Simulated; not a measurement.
## ZrS2 (P-3m1): a volume series of phonon spectra

Wanted: mode Grüneisen parameters of ZrS2 and a free-energy fit over volumes. The starting cell is a computed one from a database.

Calculated with an electronic-structure code; DFT LDA, scalar-relativistic, plane waves, PAW; PAW set soft_1.

Experimental background.

For ZrS2, trigonal layered 1T (bulk crystal), “High temperature equilibrium of 3D and 2D chalcogenide perovskites” (2022, arxiv:2212.01429) quotes earlier work: lattice constant a 3.663 Å [Literature value quoted for comparison; measurement temperature not given]; lattice constant c 5.821 Å [Literature value quoted for comparison; measurement temperature not given].

## (1) Set-up

It takes space group P-3m1 (No. 164, trigonal). Conventional cell: a = 3.691 Å, b = 3.691 Å, c = 6.041 Å, α = 90.00°, β = 90.00°, γ = 120.00°. Zr has 6 S at 2.57 Å nearest. S has 3 Zr at 2.57 Å nearest. Farther neighbours and most contacts between anions are not listed.

## (2) A first coarse run

Before spending time, one coarse run tells the gap and the pressure of the starting cell.

input.yaml reads:

```yaml
crystal:
  lattice:
    - [3.6913825498, 0.0, 0.0]
    - [-1.8456912749, 3.1968310632, 0.0]
    - [0.0, 0.0, 6.04107701]
  atoms:
    - { symbol: Zr, position: [0.0, 0.0, 0.0] }
    - { symbol: S, position: [0.66666667, 0.33333333, 0.76209003] }
    - { symbol: S, position: [0.33333333, 0.66666667, 0.23790997] }
kpoints:
  mp_grid: { grid: [6, 6, 4] }
hamiltonian:
  xc: lda
  pseudopotentials: { kind: paw, paw: { folder: soft_1 }, xc_functional: pbe }
scf:
  occupations: { method: gaussian, width: 0.1 }
  lower_state_search: "off"
output:
  forces: true
  stress: true
  eigenvalues: true
```

On the command line:

```
$ dft run input.yaml --threads 18 --pin off --max-ram 92160MiB --backend cuda --events-out ev --progress --plain --runs-dir out --max-vram 78GiB
```

Numbers of over 12 decimals in the logs are rounded to 6 here.

What it wrote:

```text
Engine: dft, aarch64-unknown-linux-gnu
Pseudopotentials: kind: paw
Pseudopotential: Zr, paw, valence charge 12, recommended cutoff 420 eV (normal), soft_1/Zr.paw
Pseudopotential: S, paw, valence charge 6, recommended cutoff 420 eV (normal), soft_1/S.paw
Functional definition: SPW92
  exchange = slater_x
  correlation = pw_c
device memory: the entry about to start is reckoned to put 0.9 GiB on a device that reports 156.2 GiB free (of which the cap on the GPU budget leaves the run 78.0 GiB)
GPU FFT provider: cuFFT
GPU libraries: cuBLAS 13.8.1, cuFFT 12.4.0, cuSOLVER 12.3.2
GPU matrix products: emulated (plane waves: as basis.precision tells), large ones in fixed point in workspaces of 1.00 GiB
Crystal: 3 atoms, lattice volume = 71.289 Å³
Basis set: ecut = 420 eV, 1389 PW (Γ)
Bands: 16, of which v1, the nominal top of the filled ones, is band 12 counted from 1 (11 counted from 0)
Symmetry: 12 space group operations
Space group: P-3m1 (ITA 164), of the structure as read, at distance tolerance 4.1e-5 Å
k-points: 24 of 144
Non-local potential: Zr, projectors of the file, l = 0: 3, l = 1: 2, l = 2: 2, l = 3: 1
Non-local potential: S, projectors of the file, l = 0: 2, l = 1: 2, l = 2: 1
PAW form: soft (Blöchl's): semilocal exchange-correlation on the pseudo side does not see the compensation charge
PAW frozen core: Zr, regenerated for the run's functional, and the local potential with it (the file was generated under x = pbe(κ = 0.804, μ = 0.219515), c = pbe(β = 0.066725))
PAW frozen core: S, regenerated for the run's functional, and the local potential with it (the file was generated under x = pbe(κ = 0.804, μ = 0.219515), c = pbe(β = 0.066725))
PAW one-centre angular grid: Zr, 590 points (default); XC on 64 Gauss nodes
PAW one-centre angular grid: S, 110 points (default); XC on 64 Gauss nodes
Initial density: superposition of atomic densities (chi_scale 0.1, normalization cell, long waves kept (reshape's long-wave potential 0.07 eV rms))
Initial wavefunctions: pseudopotential atomic-orbital guess
GPU buffer pool allocated for 28125 grid points (all kernels)
GPU transforms: local potential and band sums: pruned to the plane-wave sphere, on 25×25×45
Functional: x = slater, c = lda
SCF iter   1: F=—  HF=-5822.418005 eV  |F-HF|=—  |Δ(HF+E_count)|=         —  Δρ=4.68e-2  dr2=5.37e0  ethr=3.10e-3  ⟨swp⟩=6.1  Hψ=2350  notcnv=0
preconditioner: auto → Resta (q_TF=auto, 2.276 Å⁻¹)  ε∞=6.9  [insulator: Δε(μ)=0.616 eV  Ē_g=7.261 eV  σ=0.100 eV  W_gap=1.00  n_scr=22 (ndim 8)  ℏωp=17.6 eV  f_vac=0.005  D(μ)=0.00/eV (n_scr^D=0)  ε∞_Penn≈6.9]
SCF iter   2: F=—  HF=-5821.472561 eV  |F-HF|=—  |Δ(HF+E_count)|=   9.45e-1  Δρ=2.13e-2  dr2=1.18e0  ethr=3.10e-3  ⟨swp⟩=3.0  Hψ=802  notcnv=0
SCF iter   3: F=—  HF=-5821.205306 eV  |F-HF|=—  |Δ(HF+E_count)|=   2.67e-1  Δρ=4.46e-3  dr2=2.38e-2  ethr=3.10e-3  ⟨swp⟩=2.6  Hψ=638  notcnv=0
SCF iter   4: F=—  HF=-5821.200273 eV  |F-HF|=—  |Δ(HF+E_count)|=   5.03e-3  Δρ=1.08e-3  dr2=1.91e-3  ethr=9.92e-5  ⟨swp⟩=2.4  Hψ=744  notcnv=0
SCF iter   5: F=—  HF=-5821.200187 eV  |F-HF|=—  |Δ(HF+E_count)|=   8.63e-5  Δρ=3.47e-4  dr2=1.38e-4  ethr=7.96e-6  ⟨swp⟩=2.0  Hψ=551  notcnv=0
SCF iter   6: F=—  HF=-5821.200239 eV  |F-HF|=—  |Δ(HF+E_count)|=   5.24e-5  Δρ=6.65e-5  dr2=4.34e-6  ethr=5.74e-7  ⟨swp⟩=2.2  Hψ=541  notcnv=0
SCF iter   7: F=—  HF=-5821.200196 eV  |F-HF|=—  |Δ(HF+E_count)|=   4.40e-5  Δρ=1.53e-5  dr2=2.69e-7  ethr=1.81e-8  ⟨swp⟩=2.2  Hψ=565  notcnv=0
SCF iter   8: F=-5821.200196 eV  HF=-5821.200196 eV  |F-HF|=2.68e-9  |Δ(HF+E_count)|=   1.06e-7  Δρ=2.99e-6  dr2=8.18e-9  ethr=4.17e-10  ⟨swp⟩=7.0  Hψ=1947  notcnv=0
SCF 1 converged in 8 iterations: F = -5821.200196 eV  dr2 = 8.18e-9
  greatest PAW one-centre occupation: 0.993 electrons in one spin orbital (limit 2), on the Zr atom at site 0 (counted from 0), in its partial waves of l = 0
SCF converged after 8 iterations
Free energy (F): -5821.200196 eV
Harris-Foulkes:  -5821.200196 eV  (|F-HF|=2.68e-9)
Internal energy: -5821.200196 eV  (E = F + TS)
E sigma→0 (E₀):  -5821.200196 eV
Fermi energy:    6.647685 eV
--- Per-component energies (eV) ---
  E_band       = -183.791705
  E_kinetic    = 526.185829
  E_local      = -1379.014967  (includes V_loc(G=0)·N_el)
  E_nonlocal   = 147.800320
  E_hartree    = 493.172191
  E_xc         = -329.738491
  E_vxc        = -348.013012  (∫ρ·V_xc dr)
  E_paw        = -4011.998570  (= ΣΔE_a)
  E_vpaw       = -117.094026  (= ΣTr[D̂ρ^β])
  E_aug_tail   = -0.000023  (compensation charges beyond the density's cutoff)
  E_ewald      = -1268.283280
  E_core_change = 0.676796  (= ΣΔE_core)
  E_smearing   = -0.000000  (= −TS)
  E_closure    = -0.000000  (closes the sum)
  Σ components = -5821.200196   (vs F -5821.200196, Δ=0.00e0)
--- Forces (eV/Å), atoms counted from 1 ---
  atom   1  Zr     0.00000000     0.00000000     0.00000000
  atom   2  S      0.00000000     0.00000000     0.30515791
  atom   3  S      0.00000000    -0.00000000    -0.30515791
  max |Σ_I F_I| component: 5.55e-17 eV/Å
--- Stress (GPa, compression-positive) ---
       -5.000320      -0.000000       0.000000
       -0.000000      -5.000320       0.000000
        0.000000       0.000000      -3.423899
  P = ⅓ Tr σ = -4.4748 GPa (-44.748 kbar)
--- Band table (eV; the first three rows and the last of 24) ---
  k-point 0: bands = [... 8 lower, 3.4262, 6.1335, 6.1335, 6.1627, 7.6878, 7.6878, 8.5150, 11.1780]
  k-point 1: bands = [... 8 lower, 3.4399, 5.3930, 6.0829, 6.0829, 7.6744, 7.6744, 8.7329, 11.3231]
  k-point 2: bands = [... 8 lower, 3.4540, 4.5565, 6.0333, 6.0333, 7.6608, 7.6608, 8.8407, 11.4776]
  k-point 23: bands = [... 8 lower, 3.1246, 4.3274, 4.4628, 4.4628, 8.3854, 9.0362, 9.0362, 11.6687]
```

Elapsed: 0.99 s, on 1 × NVIDIA GB200 with 18 threads of Arm Neoverse V2, shared host; peak memory 1.1 GiB; 1.7 s of CPU time.

This step gave:

* pressure: -4.475 GPa
* gap on the k-mesh: 0.9498 eV
* volume per atom: 23.76 Å³/atom

Force by atom:

```
atom  x (eV/Å)  y (eV/Å)  z (eV/Å)   size
 Zr1     0.000     0.000     0.000  0.000
  S2     0.000     0.000     0.305  0.305
  S3     0.000     0.000    -0.305  0.305
```

The start is under -4.5 GPa at this level and looks like an insulator or semiconductor on this mesh.

## (3) Finding the static equilibrium

The vibrations must be taken about the equilibrium of this functional, not about the starting cell, so the structure is relaxed.

input.yaml, the sections that differ from step 2:

```yaml
kpoints:
  mp_grid: { grid: [9, 9, 6] }
scf:
  occupations: { method: gaussian, width: 0.02 }
  lower_state_search: "off"
relax:
  adjacent_minimum: "off"
  f_tol: 0.005
  max_steps: 80
  cell: { stress_tol: 0.05 }
# crystal, hamiltonian, output: as in step 2
```

What it wrote:

```text
[...]
Crystal: 3 atoms, lattice volume = 71.289 Å³
Basis set: ecut = 420 eV, 1389 PW (Γ)
Bands: 16, of which v1, the nominal top of the filled ones, is band 12 counted from 1 (11 counted from 0)
Symmetry: 12 space group operations
[...]
k-points: 62 of 486
[...]
SCF iter   1: F=—  HF=-5822.430103 eV  |F-HF|=—  |Δ(HF+E_count)|=         —  Δρ=4.68e-2  dr2=5.41e0  ethr=3.10e-3  ⟨swp⟩=6.3  Hψ=6173  notcnv=0
[...]
SCF iter   2: F=—  HF=-5821.483944 eV  |F-HF|=—  |Δ(HF+E_count)|=   9.46e-1  Δρ=2.14e-2  dr2=1.20e0  ethr=3.10e-3  ⟨swp⟩=3.0  Hψ=2113  notcnv=0
[...]
SCF iter   8: F=-5821.209538 eV  HF=-5821.209538 eV  |F-HF|=6.34e-9  |Δ(HF+E_count)|=   1.42e-7  Δρ=3.53e-6  dr2=1.26e-8  ethr=4.17e-10  ⟨swp⟩=6.8  Hψ=4960  notcnv=0
SCF 1 converged in 8 iterations: F = -5821.209538 eV  dr2 = 1.26e-8
[...]
relax step   1: F+E_penalty+E_count = -5821.20953753 eV  Δ(F+E_penalty+E_count) = +0.000e0 eV  max|allowed force component| = 2.960e-1 eV/Å  Δτ_max = 0.0000 Å  P = -4.531 GPa  Ω = 71.289 Å³  (8 SCF iters, dr2 threshold 1.00e-7 eV, accepted)
[...]
Crystal: 3 atoms, lattice volume = 62.203 Å³
Basis set: ecut = 420 eV, 1225 PW (Γ)
[...]
iter 1 solved again at ethr=2.18e-3 eV; its pass at ethr=3.10e-3 eV (dr2=5.22e-1 eV) is discarded
[...]
SCF iter   2: F=—  HF=-5821.269129 eV  |F-HF|=—  |Δ(HF+E_count)|=   9.54e-2  Δρ=5.84e-3  dr2=6.40e-2  ethr=2.18e-3  ⟨swp⟩=2.9  Hψ=1711  notcnv=0
[...]
SCF iter   6: F=-5821.250284 eV  HF=-5821.250284 eV  |F-HF|=2.01e-7  |Δ(HF+E_count)|=   1.06e-6  Δρ=1.80e-5  dr2=2.52e-7  ethr=1.25e-9  ⟨swp⟩=7.8  Hψ=5884  notcnv=0
SCF 2 converged in 6 iterations: F = -5821.250284 eV  dr2 = 2.52e-7
relax step   2: F+E_penalty+E_count = -5821.25028377 eV  Δ(F+E_penalty+E_count) = -4.075e-2 eV  max|allowed force component| = 1.360e-1 eV/Å  Δτ_max = 0.1023 Å  P = +3.128 GPa  Ω = 62.203 Å³  energy of the carried Pulay correction = +1.380e-3 eV  (6 SCF iters, dr2 threshold 3.00e-7 eV, accepted)
[...]
Crystal: 3 atoms, lattice volume = 64.488 Å³
[...]
SCF iter   6: F=-5821.291171 eV  HF=-5821.291171 eV  |F-HF|=1.60e-7  |Δ(HF+E_count)|=   2.49e-7  Δρ=1.19e-5  dr2=2.38e-7  ethr=1.25e-9  ⟨swp⟩=5.4  Hψ=6154  notcnv=0
SCF 3 converged in 6 iterations: F = -5821.291171 eV  dr2 = 2.38e-7
relax step   3: F+E_penalty+E_count = -5821.29117065 eV  Δ(F+E_penalty+E_count) = -4.089e-2 eV  max|allowed force component| = 1.799e-2 eV/Å  Δτ_max = 0.0134 Å  P = -0.335 GPa  Ω = 64.488 Å³  energy of the carried Pulay correction = +1.016e-3 eV  (6 SCF iters, dr2 threshold 3.00e-7 eV, accepted)
[...]
relax step   4: F+E_penalty+E_count = -5821.29465226 eV  Δ(F+E_penalty+E_count) = -3.482e-3 eV  max|allowed force component| = 1.815e-2 eV/Å  Δτ_max = 0.0283 Å  P = -0.036 GPa  Ω = 63.219 Å³  energy of the carried Pulay correction = +1.217e-3 eV  (6 SCF iters, dr2 threshold 3.00e-7 eV, accepted)
[...]
relax step   5: F+E_penalty+E_count = -5821.29467641 eV  Δ(F+E_penalty+E_count) = -2.415e-5 eV  max|allowed force component| = 5.815e-4 eV/Å  Δτ_max = 0.0038 Å  P = -0.003 GPa  Ω = 63.333 Å³  energy of the carried Pulay correction = +1.198e-3 eV  (5 SCF iters, dr2 threshold 2.06e-8 eV, accepted)
[...]
SCF iter   1: F=—  HF=-5821.293702 eV  |F-HF|=—  |Δ(HF+E_count)|=         —  Δρ=1.20e-4  dr2=9.22e-7  ethr=6.24e-7  ⟨swp⟩=3.1  Hψ=9048  notcnv=0
[...]
SCF iter   2: F=—  HF=-5821.293642 eV  |F-HF|=—  |Δ(HF+E_count)|=   6.01e-5  Δρ=6.31e-5  dr2=2.45e-7  ethr=3.84e-9  ⟨swp⟩=2.9  Hψ=1820  notcnv=0
[...]
SCF iter   6: F=-5821.293643 eV  HF=-5821.293643 eV  |F-HF|=8.19e-12  |Δ(HF+E_count)|=  7.82e-11  Δρ=1.41e-7  dr2=1.45e-11  ethr=1.00e-12  ⟨swp⟩=5.7  Hψ=5664  notcnv=0
SCF 6 converged in 6 iterations: F = -5821.293643 eV  dr2 = 1.45e-11
[...]
relax step   6: F+E_penalty+E_count = -5821.29364279 eV  Δ(F+E_penalty+E_count) = +1.034e-3 eV  max|allowed force component| = 5.508e-4 eV/Å  Δτ_max = 0.0000 Å  P = -0.008 GPa  Ω = 63.333 Å³  stress off target by 1.53e-2 GPa  SCF on the basis re-selected at this cell (its energy is not comparable with the rows above)  (6 SCF iters)
basis re-selected at this cell: Δ(F+E_penalty+E_count) = +1.034e-3 eV, ΔP = -0.005 GPa vs the last step (what re-selecting the basis moved, of the pressure what is left beyond the Pulay correction that the steps carried, after the strain that the cell walked since its last selection, with what the two solves' SCF thresholds leave and, on support functions, any second-order correction that the steps lacked; it is no measure of the basis error at this ecutwfc). The dense FFT grid was sized anew with the basis: this SCF ran on 25×25×40 points, the steps before it on 25×25×45, so part of this shift can come from that change (see relax.cell in the input reference). [rest of the remark cut]
SCF converged after 6 iterations
Free energy (F): -5821.293643 eV
[...]
Internal energy: -5821.293643 eV  (E = F + TS)
E sigma→0 (E₀):  -5821.293643 eV
Fermi energy:    8.297661 eV
[...]
--- Forces (eV/Å), atoms counted from 1 ---
  atom   1  Zr     0.00000000    -0.00000000     0.00000000
  atom   2  S      0.00000000     0.00000000    -0.00055080
  atom   3  S      0.00000000    -0.00000000     0.00055080
  max |Σ_I F_I| component: 1.85e-17 eV/Å
--- Stress (GPa, compression-positive) ---
       -0.003777       0.000000       0.000000
        0.000000      -0.003777       0.000000
        0.000000       0.000000      -0.015289
  P = ⅓ Tr σ = -0.0076 GPa (-0.076 kbar)
--- Band table (eV; the first three rows and the last of 62) ---
  k-point 0: bands = [... 8 lower, 4.9483, 7.8038, 7.8038, 8.0413, 9.3371, 9.3371, 10.0269, 12.6885]
  k-point 1: bands = [... 8 lower, 4.9642, 7.4737, 7.7444, 7.7444, 9.3223, 9.3223, 10.2414, 12.8311]
  k-point 2: bands = [... 8 lower, 4.9971, 6.4067, 7.6294, 7.6294, 9.2916, 9.2916, 10.4467, 13.1367]
  k-point 61: bands = [... 8 lower, 4.6803, 5.5325, 5.9666, 5.9666, 10.1930, 10.6131, 10.6131, 13.7225]
--- Relaxed structure (5 steps of the walk, 5 accepted, 1 SCFs on fresh bases) ---
  F+E_penalty+E_count = -5821.29364279 eV   max|allowed force component| = 5.508e-4 eV/Å   (the final SCF, on the basis selected at the relaxed cell)
  cell:  # Å, volume = 63.3329 Å³
    - [3.596187, 0.0, 0]
    - [-1.798093, 3.114389, 0]
    - [0, 0, 5.654758]
  atoms:
    - { symbol: Zr, position: [0, 0, -7.896753428303372e-19] }
    - { symbol: S, position: [0.666667, 0.333333, 0.743322] }
    - { symbol: S, position: [0.333333, 0.666667, 0.256678] }
```

Run time: 5.3 s. Hardware: 1 × NVIDIA GB200 with 18 threads; peak memory 1.2 GiB; 13 s of CPU time.

Step by step:

```
step  energy less that of the first step (eV)  largest force component (eV/Å)  pressure (GPa)  volume (Å³)
   1                                   0.0000                          0.2960           -4.53        71.29
   2                                  -0.0407                          0.1360            3.13        62.20
   3                                  -0.0816                          0.0180           -0.33        64.49
   4                                  -0.0851                          0.0181           -0.04        63.22
   5                                  -0.0851                          0.0006            0.00        63.33
  6*                                  -0.0841                          0.0006           -0.01        63.33
```

Relaxation steps marked * repeat the geometry before them on a plane-wave basis chosen anew for their cell, so energy and pressure can jump there.

Forces are held to the 12 operations that the run works with; a distortion that breaks them can't arise in this run.

```
conventional cell, symmetrised  before  after   change
                         a (Å)   3.691  3.596   -2.6 %
                         b (Å)   3.691  3.596   -2.6 %
                         c (Å)   6.041  5.655   -6.4 %
              volume (Å³/atom)   23.76  21.11  -11.2 %
```

The atoms that moved most (Å, as changes of fractional coordinates times the final cell):

```
atom     dx     dy      dz  length
  S2  0.000  0.000  -0.106   0.106
  S3  0.000  0.000   0.106   0.106
```

Final coordinates:

```
Zr S
1.0
     3.59619    0.00000    0.00000
    -1.79809    3.11439    0.00000
     0.00000    0.00000    5.65476
Zr S
1 2
Direct
  0.00000 0.00000 0.00000
  0.66667 0.33333 0.74332
  0.33333 0.66667 0.25668
```

This step gave:

```
pressure          : -0.007614 GPa
gap on the k-mesh : 0.5141 eV
volume per atom   : 21.11 Å³/atom
```

The relaxation ends with a largest force component of 5.5e-4 eV/Å and a pressure of -0.01 GPa.

## (4) A second relaxation

The relaxation is run once more from where the first one ended, as the script does after a large change of volume or of the gap, with mesh and occupations reviewed.

input.yaml, the sections that differ from step 3:

```yaml
crystal:
  lattice:
    - [3.5961868324, 0.0, 0.0]
    - [-1.7980934162, 3.1143891536, 0.0]
    - [0.0, 0.0, 5.6547584052]
  atoms:
    - { symbol: Zr, position: [0.0, 0.0, 0.0] }
    - { symbol: S, position: [0.6666666667, 0.3333333333, 0.7433221021] }
    - { symbol: S, position: [0.3333333333, 0.6666666667, 0.2566778979] }
kpoints:
  mp_grid: { grid: [12, 12, 6] }
# hamiltonian, scf, output, relax: as in step 3
```

What it wrote:

```text
[...]
GPU FFT provider: cuFFT
GPU libraries: cuBLAS 13.8.1, cuFFT 12.4.0, cuSOLVER 12.3.2
[...]
Crystal: 3 atoms, lattice volume = 63.333 Å³
Basis set: ecut = 420 eV, 1231 PW (Γ)
Bands: 16, of which v1, the nominal top of the filled ones, is band 12 counted from 1 (11 counted from 0)
Symmetry: 12 space group operations
[...]
k-points: 100 of 864
[...]
--- Relaxed structure (1 steps of the walk, 1 accepted, 1 SCFs on fresh bases) ---
[...]
cell:  # Å, volume = 63.3329 Å³
    - [3.596187, 0.0, 0.0]
    - [-1.798093, 3.114389, 0.0]
    - [0.0, 0.0, 5.6547584052]
  atoms:
    - { symbol: Zr, position: [0.0, 0.0, 0.0] }
    - { symbol: S, position: [0.666667, 0.333333, 0.7433221021] }
    - { symbol: S, position: [0.333333, 0.666667, 0.2566778979] }
[key lines of the parts left out:]
SCF converged after 7 iterations
Free energy (F): -5821.294661 eV
Fermi energy:    8.275053 eV
P = ⅓ Tr σ = -0.0175 GPa (-0.175 kbar)
```

It took 2.5 s on 1 × NVIDIA GB200 with 18 threads; peak memory 1.1 GiB.

Little changed from the start: no atom moved by 0.005 Å and no cell edge by 0.1 %.

Numbers from this step:

| Property | Result |
| --- | --- |
| pressure | -0.01746 GPa |
| gap on the k-mesh | 0.4695 eV |

## (5) Tight relaxation

The relaxation is repeated with tighter thresholds on force and stress, since phonons are sensitive to what is left; a change of mesh or smearing in the input moves the cell too.

Edit input.yaml of step 4 so:

```diff
@@ -15,3 +15,3 @@
 scf:
-  occupations: { method: gaussian, width: 0.02 }
+  occupations: { method: fixed }
   lower_state_search: "off"
@@ -23,4 +23,4 @@
   adjacent_minimum: "off"
-  f_tol: 0.005
-  max_steps: 80
-  cell: { stress_tol: 0.05 }
+  f_tol: 0.001
+  max_steps: 60
+  cell: { stress_tol: 0.01 }
```

What it wrote:

```text
[...]
Crystal: 3 atoms, lattice volume = 63.333 Å³
Basis set: ecut = 420 eV, 1231 PW (Γ)
Bands: 16, of which v1, the nominal top of the filled ones, is band 12 counted from 1 (11 counted from 0)
Symmetry: 12 space group operations
[...]
k-points: 100 of 864
[...]
--- Relaxed structure (3 steps of the walk, 2 accepted, 1 SCFs on fresh bases) ---
[...]
cell:  # Å, volume = 63.2942 Å³
    - [3.595500, 0.0, -1.9380406324641897e-19]
    - [-1.797750, 3.113794, 0]
    - [-3.0474366507693066e-19, 0.0, 5.653462]
  atoms:
    - { symbol: Zr, position: [0, 0.0, 0.0] }
    - { symbol: S, position: [0.666667, 0.333333, 0.743187] }
    - { symbol: S, position: [0.333333, 0.666667, 0.256813] }
[key lines of the parts left out:]
SCF converged after 9 iterations
Free energy (F): -5821.294664 eV
Fermi energy:    8.051086 eV
P = ⅓ Tr σ = 0.0010 GPa (0.010 kbar)
```

The job ended after 3.8 s (1 × NVIDIA GB200 with 18 threads; peak memory 1.1 GiB).

Little changed from the start: no atom moved by 0.005 Å and no cell edge by 0.1 %.

This step gave:

* pressure: 9.69e-4 GPa
* gap on the k-mesh: 0.4657 eV
* volume per atom: 21.10 Å³/atom

The residual pressure is 9.7e-4 GPa, small enough for phonons.

(Continued in part 2 of 5.)

[Logs are printed without paths, hosts, clocks, repeated set-up lines and the standing remarks that a program may print on its own settings, such as how far it seeks lower states.]

[Hosts, paths, dates, database ids (printed as entryN), source tags and the programs' standing remarks are cut or masked in the printed files.]

[A step with changed settings may run another functional than the one named; its input shows which.]

[Of the runs on displaced cells, only some may be shown.]
